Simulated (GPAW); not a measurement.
The O K edge of atom 3 in BaTiO3 (Barioperovskite, Amm2), with 1 Ti at 1.93 Å and 1 Ti at 2.09 Å (linear, site symmetry m), was computed in 2 ways: full core hole (charged cell) and no core hole. Program and functional: GPAW, LDA + U, Gaussian full width 0.9 eV up to 4 eV, rising linearly to 3.5 eV at 25 eV; cells of 5 and 10 atoms (the run without a hole in the smaller).

Each run is counted from its own lowest empty level or Fermi level and scaled to a mean of 1 over its first 20 eV.

| E (eV) | run 1 | run 2 |
| --- | --- | --- |
| -2.00 | 0.00 | 0.00 |
| -1.25 | 0.00 | 0.00 |
| -0.50 | 0.01 | 0.01 |
| 0.25 | 0.19 | 0.25 |
| 1.00 | 0.78 | 1.15 |
| 1.75 | 1.71 | 1.10 |
| 2.50 | 0.81 | 0.87 |
| 3.25 | 0.61 | 0.74 |
| 4.00 | 0.94 | 1.27 |
| 4.75 | 1.61 | 1.75 |
| 5.50 | 1.58 | 1.52 |
| 6.25 | 1.50 | 1.50 |
| 7.00 | 1.52 | 0.99 |
| 7.75 | 0.84 | 0.42 |
| 8.50 | 0.43 | 0.29 |
| 9.25 | 0.42 | 0.49 |
| 10.00 | 0.63 | 0.93 |
| 10.75 | 0.96 | 1.42 |
| 11.50 | 1.20 | 1.64 |
| 12.25 | 1.25 | 1.51 |
| 13.00 | 1.21 | 1.29 |
| 13.75 | 1.20 | 1.20 |
| 14.50 | 1.16 | 1.13 |
| 15.25 | 1.05 | 0.99 |
| 16.00 | 0.95 | 0.85 |
| 16.75 | 0.96 | 0.80 |
| 17.50 | 0.99 | 0.78 |
| 18.25 | 0.90 | 0.71 |
| 19.00 | 0.71 | 0.58 |
| 19.75 | 0.52 | 0.47 |
| 20.50 | 0.41 | 0.41 |
| 21.25 | 0.37 | 0.41 |
| 22.00 | 0.38 | 0.44 |
| 22.75 | 0.38 | 0.46 |
| 23.50 | 0.38 | 0.47 |
| 24.25 | 0.38 | 0.50 |
| 25.00 | 0.40 | 0.54 |
| 25.75 | 0.42 | 0.59 |
| 26.50 | 0.45 | 0.66 |
| 27.25 | 0.50 | 0.75 |
| 28.00 | 0.56 | 0.84 |
| 28.75 | 0.62 | 0.93 |
| 29.50 | 0.70 | 1.02 |
| 30.25 | 0.78 | 1.08 |
| 31.00 | 0.86 | 1.13 |
| 31.75 | 0.92 | 1.15 |

Question: Which run is which?

Run 1: no core hole (area from −2 to 6 eV 6.4, main maxima 1.7 eV (1.71), 5.0 eV (1.68), 6.7 eV (1.60) and 12.1 eV (1.25)). Run 2: full core hole (charged cell) (area from −2 to 6 eV 6.7, main maxima 1.3 eV (1.30), 4.7 eV (1.75) and 11.5 eV (1.64)). With each curve scaled to its own mean, the area from −2 to 6 eV with the hole is 6.7 against 6.4, and the centre of weight from −1 to 20 eV moves by -0.2 eV (first and strongest maxima below 20 eV: 1.7 eV (1.71), 5.0 eV (1.68) and 6.7 eV (1.60) without the hole, 1.3 eV (1.30), 4.7 eV (1.75) and 11.5 eV (1.64) with it); the shape changes all the same, by 24 % r.m.s.

Run times and hardware (GPAW, LDA+U, BaTiO3, cutoff 500 eV), all on 4 MPI ranks of Arm Neoverse V1, shared host:

| run | atoms | k-mesh | spectrum's k-mesh | empty bands | core hole | wall time |
| --- | --- | --- | --- | --- | --- | --- |
| SCF | 5 | 6×6×6 | – | – | – | 24 s |
| core-level spectrum | 5 | 6×6×6 | 6×6×6 | 47 | – | 51 s |
| core-level spectrum | 10 | 5×5×5 | 6×6×6 | 90 | FCH | 5.3 min |

[Hosts, paths, dates, database ids (printed as entryN), source tags and the programs' standing remarks are cut or masked in the printed files.]

[Lists of maxima count a maximum above −3 eV only where it reaches 4 % of the highest in the window and stands out from its surroundings by 2 % of it (1.5 % where it reaches 55 %); shoulders and weaker maxima are passed over, and of the rest the first, up to two pre-edge ones and the few strongest are named.]

[This study's Quantum ESPRESSO runs used version 7.5.]
